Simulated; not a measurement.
# Charge state +2 of Cu_i (void) in MgF2 (P4_2/mnm), part 2 of 2

Aim: the structure, spin and electronic states of Cu_i (void) in MgF2 (P4_2/mnm) with charge +2. The model is a cell of 72 host atoms with 1 Cu put in.

Plane-wave PAW DFT, PBEsol; relaxation and single points of a defect supercell at fixed charge in a uniform background.

So far: The structure; Relaxation, PBEsol.

## Step 3: Single point on the relaxed structure

Level of this step: plane-wave PAW DFT, PBEsol; single point of a charged defect supercell on the structure relaxed with PBEsol; PAW set soft_1.

Defect states can disperse in a cell of this size, so the energy is taken again at a 2×2×2 shifted mesh, on the relaxed structure. This run also reports how far each state near the gap is spread, and the spin density at the nuclei.

The sampling is now a 2×2×2 shifted mesh.

qp2_M1.point/input.yaml

```yaml
crystal:
  checkpoint: "../qp2_M1.relax.run"
  host: checkpoint
total_charge: 2
basis:
  ecutwfc: 420
  xc_grid: 2
hamiltonian:
  xc: pbesol
  pseudopotentials: { kind: paw, paw: { folder: soft_1 }, xc_functional: pbe }
kpoints:
  mp_grid: { grid: [2, 2, 2], shift: [0.5, 0.5, 0.5] }
magnetization:
  spin_polarized: true
  initial_magnetization: 1
  spin_locking: { lock_magnetization: hard }
scf:
  occupations: { method: fermi_dirac, width: 0.01 }
  max_iter: 80
output:
  forces: true
  eigenvalues: true
  charged_corrections:
    epsilon: [2.03, 2.03, 2.06]
    static_epsilon: [5.73, 5.73, 4.84]
    defect_position: [0.0, 0.25, 0.25]
  eigenstates: { localisation: true }
  populations: true
  efg: {}
checkpoint:
  read: "../qp2_M1.relax.run"
  write: "../qp2_M1.point.run"
  compress: false
  write_wavefunctions: false
  write_every: 100000
```

Started as:

```sh
$ dft run input.yaml --threads 4 --pin off --max-ram 7536MiB --backend cpu --events-out ev --progress --plain --runs-dir out
```

Numbers of over 12 decimals in the logs are rounded to 6 here.

The program printed:

```text
[...]
crystal.checkpoint: the structure is that of <dir>, a `relax` run, at its step 8: its result, under pbesol at a charge of 2 e; 73 atoms read, 0 with a starting moment; crystal.structure_sha256 for this input is
[...]
Crystal: 73 atoms, lattice volume = 791.292 Å³
Basis set: ecut = 420 eV, 15483 PW (Γ), exchange–correlation on 128×128×128 points (8 copies of the dense FFT grid, shifted against one another)
Bands: 370, of which v1, the nominal top of the filled ones, is band 297 counted from 1 (296 counted from 0)
Symmetry: 1 space group operations
[...]
k-points: 4 of 8 (time reversal used)
[...]
Stability of the state it starts from, as read at its close in the collinear treatment: not read negative (Ritz values of 1 − χ₀K, real part plus size of imaginary part, from 1.0 to 1.1, by its mixing steps under no symmetry); [...]
Starting moments: Σ|m| = 1 μB on 73 of 73 sites; this step starts from the density that it was given
[...]
iter 1 solved again at ethr=7.23e-9 eV; its pass at ethr=3.10e-3 eV (dr2=4.29e-5 eV) is discarded
[...]
SCF iter   4: F=-91027.674294 eV  HF=-91027.674294 eV  |F-HF|=3.39e-9  |Δ(HF+E_count)|=   1.10e-7  Δρ=8.60e-7 (↑5.81e-7 ↓8.60e-7)  dr2=9.09e-9  dr2_m=5.71e-10  M=1.000 μB ∫|m|=1.069 μB  ethr=1.34e-11  ⟨swp⟩=3.2  Hψ=8048  notcnv=0
SCF 1 converged in 4 iterations: F = -91027.674294 eV  dr2 = 9.09e-9
[...]
SCF converged after 4 iterations
Magnetization: 1.0000 μB (297.0000 up, 296.0000 down)
Absolute magnetization: 1.0639 μB (∫|ρ↑−ρ↓|, with the PAW one-centre terms)
[...]
Per-site moments (μB) at R_I (Å): [(-0.000102427, 0.790920), (5.573165376117981e-5, 0.816798), (0.00026196, 0.790920), [... 70 left out ...]
Free energy (F): -91027.674294 eV
[...]
Internal energy: -91027.674294 eV  (E = F + TS)
E sigma→0 (E₀):  -91027.674294 eV
Fermi energy:    4.061696 (↑ 6.424481, ↓ 4.061696) eV
[...]
--- Forces (eV/Å), atoms counted from 1 ---
  atom   1  Mg    -0.00008316     0.00146379     0.00023721
  atom   2  Mg    -0.00271090    -0.00034543     0.00150857
  [... 3 atoms left out ...]
  atom   6  F     -0.00116336    -0.00341202     0.00270009
  [... 4 atoms left out ...]
  atom  11  F      0.00296052     0.00115532     0.00068381
  atom  12  F     -0.00155268    -0.00168250    -0.00068993
  [... 13 atoms left out ...]
  atom  26  Mg     0.00346804    -0.00282625    -0.00016037
  [... 10 atoms left out ...]
  atom  37  Mg     0.00087755    -0.00267840     0.00002892
  [... 2 atoms left out ...]
  atom  40  F      0.00149317     0.00230921     0.00152966
  [... 4 atoms left out ...]
  atom  45  F     -0.00126742    -0.00194001     0.00094911
  atom  46  F      0.00154304     0.00256714    -0.00186743
  [... 26 atoms left out ...]
  atom  73  Cu    -0.00151849     0.00017718     0.00157978
  max |Σ_I F_I| component: 6.30e-6 eV/Å
--- PAW observables at the nuclei: V_zz in 10²¹ V/m², potentials from the cell's mean, atoms counted from 1 ---
  atom   1  Mg V_zz =    -0.955924   η = 0.9666   by run symmetry: allowed
            electrostatic potential = -1100.167852 V   contact ρ = 7790.627634 e/Å³   contact ρ_s (e/Å³): all electrons -0.004667, valence -0.004518
  [... 8 lines on atoms farther from the defect left out ...]
  atom   6  F  V_zz =    -5.779187   η = 0.6241   by run symmetry: allowed
[...]
atom  11  F  V_zz =    +7.644793   η = 0.2982   by run symmetry: allowed
[...]
atom  12  F  V_zz =    -5.719344   η = 0.5893   by run symmetry: allowed
[...]
atom  26  Mg V_zz =    +1.317976   η = 0.7246   by run symmetry: allowed
[...]
atom  37  Mg V_zz =    -0.955426   η = 0.9793   by run symmetry: allowed
[...]
atom  40  F  V_zz =    -5.715644   η = 0.5912   by run symmetry: allowed
[...]
atom  45  F  V_zz =    +7.644296   η = 0.2982   by run symmetry: allowed
[...]
atom  46  F  V_zz =    -5.782277   η = 0.6220   by run symmetry: allowed
[...]
atom  73  Cu V_zz =   +21.802952   η = 0.1096   by run symmetry: allowed
[...]
F Makov-Payne    = n/a  (the rows are of the electrons' constant alone; dft place-levels tells what screens the charge)
[...]
--- Band table (eV; the first three rows and the last of 8) ---
[...]
[... further k-points left out ...]
--- Löwdin populations: 73 sites ---
  site symbol       q [e]    m [muB]
     0     Mg      8.3425    -0.0003
     1     Mg      8.3388    -0.0000
  [... 3 atoms left out ...]
     5      F      7.7133     0.0348
  [... 4 atoms left out ...]
    10      F      7.6344     0.1025
    11      F      7.7152     0.0326
  [... 13 atoms left out ...]
    25     Mg      8.3451    -0.0004
  [... 10 atoms left out ...]
    36     Mg      8.3426    -0.0003
  [... 2 atoms left out ...]
    39      F      7.7152     0.0326
  [... 4 atoms left out ...]
    44      F      7.6344     0.1025
    45      F      7.7134     0.0348
  [... 26 atoms left out ...]
    72     Cu     17.7420     0.6468
  spilling = 0.004245 (of n_electrons = 593.000000)
```

It took 3.6 min on 4 threads of Arm Neoverse V1, shared host; peak memory 5.4 GiB.

Under PBEsol at a 2×2×2 shifted mesh the largest force component on this structure is 0.00 eV/Å.

States next to the filling edge at the first k-point, on the run's own zero (eigenstates.tsv). The participation number counts the atoms that a state is spread over, of 73; bands count from 0.

| spin | band | energy (eV) | occupation | participation | largest share on | share |
| --- | --- | --- | --- | --- | --- | --- |
| down | 290 | 2.380 | 1.00 | 19.8 | F54 | 0.11 |
| down | 291 | 2.391 | 1.00 | 2.1 | Cu73 | 0.68 |
| down | 292 | 2.479 | 1.00 | 1.8 | Cu73 | 0.75 |
| down | 293 | 2.554 | 1.00 | 21.7 | F34 | 0.10 |
| down | 294 | 2.846 | 1.00 | 1.4 | Cu73 | 0.85 |
| down | 295 | 3.846 | 1.00 | 1.8 | Cu73 | 0.74 |
| down | 296 | 4.277 | 0.00 | 2.0 | Cu73 | 0.69 |
| down | 297 | 9.507 | 0.00 | 29.2 | Cu73 | 0.11 |
| down | 298 | 10.686 | 0.00 | 46.5 | Cu73 | 0.08 |
| down | 299 | 11.141 | 0.00 | 54.8 | F30 | 0.03 |
| down | 300 | 11.177 | 0.00 | 54.9 | F5 | 0.03 |
| up | 291 | 2.365 | 1.00 | 12.6 | Cu73 | 0.16 |
| up | 292 | 2.376 | 1.00 | 7.6 | Cu73 | 0.33 |
| up | 293 | 2.382 | 1.00 | 12.5 | Cu73 | 0.24 |
| up | 294 | 2.552 | 1.00 | 21.7 | F34 | 0.10 |
| up | 295 | 2.869 | 1.00 | 3.3 | Cu73 | 0.52 |
| up | 296 | 3.392 | 1.00 | 2.0 | Cu73 | 0.70 |
| up | 297 | 9.456 | 0.00 | 26.3 | Cu73 | 0.13 |
| up | 298 | 10.651 | 0.00 | 47.3 | Cu73 | 0.08 |
| up | 299 | 11.136 | 0.00 | 54.7 | F30 | 0.03 |
| up | 300 | 11.171 | 0.00 | 54.7 | F5 | 0.03 |
| up | 301 | 11.957 | 0.00 | 52.3 | Cu73 | 0.04 |

Under PBEsol at the first k-point of a 2×2×2 shifted mesh, the highest filled state is spin down, spread over 2 of 73 atoms, and the lowest empty one, 0.43 eV above it, is spin down, spread over 2 of 73 atoms.

Valence electrons by atom (Löwdin), nearest atoms first, with the excess over far atoms of the same element, which can also hold differences between inequivalent host sites (the log counts sites from 0):

| atom | distance from the centre (Å) | electrons | excess |
| --- | --- | --- | --- |
| Cu73 | 0.75 | 17.742 | - |
| F6 | 1.68 | 7.713 | -0.060 |
| F40 | 1.70 | 7.715 | -0.058 |
| F45 | 1.99 | 7.634 | -0.139 |
| F11 | 1.99 | 7.634 | -0.139 |
| Mg1 | 2.64 | 8.343 | 0.003 |
| Mg37 | 2.64 | 8.343 | 0.003 |
| F12 | 2.65 | 7.715 | -0.058 |

The largest moments in the atoms' spheres: Cu73 0.69, F11 0.08, F45 0.08, F6 0.03, F46 0.03, F40 0.03 μB.

Isotropic hyperfine couplings from the contact spin densities (Fermi contact term with core polarisation, no dipolar part), the largest:

| atom | isotope | distance from the centre (Å) | contact spin density (e/Å³) | A (MHz) |
| --- | --- | --- | --- | --- |
| F11 | 19F | 1.99 | 0.227 | 141.8 |
| F45 | 19F | 1.99 | 0.227 | 141.8 |
| Cu73 | 63Cu | 0.75 | -0.745 | -131.0 |
| F6 | 19F | 1.68 | 0.106 | 66.2 |
| F46 | 19F | 2.65 | 0.106 | 66.1 |
| F40 | 19F | 1.70 | 0.0975 | 60.8 |
| F12 | 19F | 2.65 | 0.0974 | 60.7 |
| F4 | 19F | 4.12 | 0.00242 | 1.5 |
| F48 | 19F | 4.65 | 0.00242 | 1.5 |
| F10 | 19F | 4.65 | 0.00241 | 1.5 |

From the caveats of place-levels on the PBEsol run of this state at a 2×2×2 shifted mesh, each cut to its opening words:

- charge +2 (1 μB): it parts from the run at its places by a charge that spreads by about 2 Å along one vector (1.6 Å or more is wide), by its potential at epsilon [2.03, 2.03, [...]
- charge +2 (1 μB): its displacements don't fall off away from the defect: farther atoms stand 0.055 Å off the host's places
- charge +2 (1 μB): flagged: stability check not made

## Step 4: What came out

| Quantity | Value |
| --- | --- |
| charge | +2 |
| total moment | 1.00 μB, locked in the input |
| energy gained in the first finished relaxation of this state as set up | 4.27 eV, from the start as set up |
| largest displacement from the places given at the start | 0.75 Å |
| neighbours of Cu73 | F 1.84, F 1.84, F 2.09, F 2.09, F 2.09, F 2.09 Å |
| correction by place-levels, image charge and alignment (PBEsol) | 2.18 eV |
| highest filled state at the first k-point | spin down, spread over 2 of 73 atoms |
| lowest empty state at the first k-point | 0.43 eV above it, spin down, spread over 2 of 73 atoms |
| largest moment in an atom's sphere | 0.69 μB on Cu73 |
| largest contact hyperfine coupling | 142 MHz (19F, F11) |

In words: At charge +2 the cell relaxes by 4.27 eV from its start (a figure that depends in part on that start) in its first finished relaxation; after the last one (PBEsol) atoms stand up to 0.75 Å from the places given at the start; at the first k-point the highest filled state is spread over 2 of 73 atoms and the lowest empty one lies 0.43 eV above it. place-levels (PBEsol) holds charge +2 at 1 μB, and puts (+2/+1) at 1.60 eV above the valence top, with a gap of 6.89 eV. The energy fell by 4.275 eV from the randomly displaced start; against the sites as typed, Cu73 ends farthest off, by 0.75 Å, once the mean shift is taken out. Cu73 ends 0.75 Å from where it was put, so the defect's name tells the start alone. Against a neutral run at the same places, place-levels reads the difference in charge as wide (2.00 Å where it is widest against the cell, wide from 1.61 Å); the carrier so read can be that of either run. Keep in mind: PBEsol makes the gap too small and tends to spread out bound carriers.

[Logs are printed without paths, hosts, clocks, repeated set-up lines and the standing remarks that a program may print on its own settings, such as how far it seeks lower states.]

[Hosts, paths, dates, database ids (printed as entryN), source tags and the programs' standing remarks are cut or masked in the printed files.]

[A defect's name tells the site on which it was built; relaxed atoms can leave that site.]

[For some hosts the program warned that the k-mesh of the response run may be too coarse for force constants and the static dielectric constant; such warnings are not shown here.]
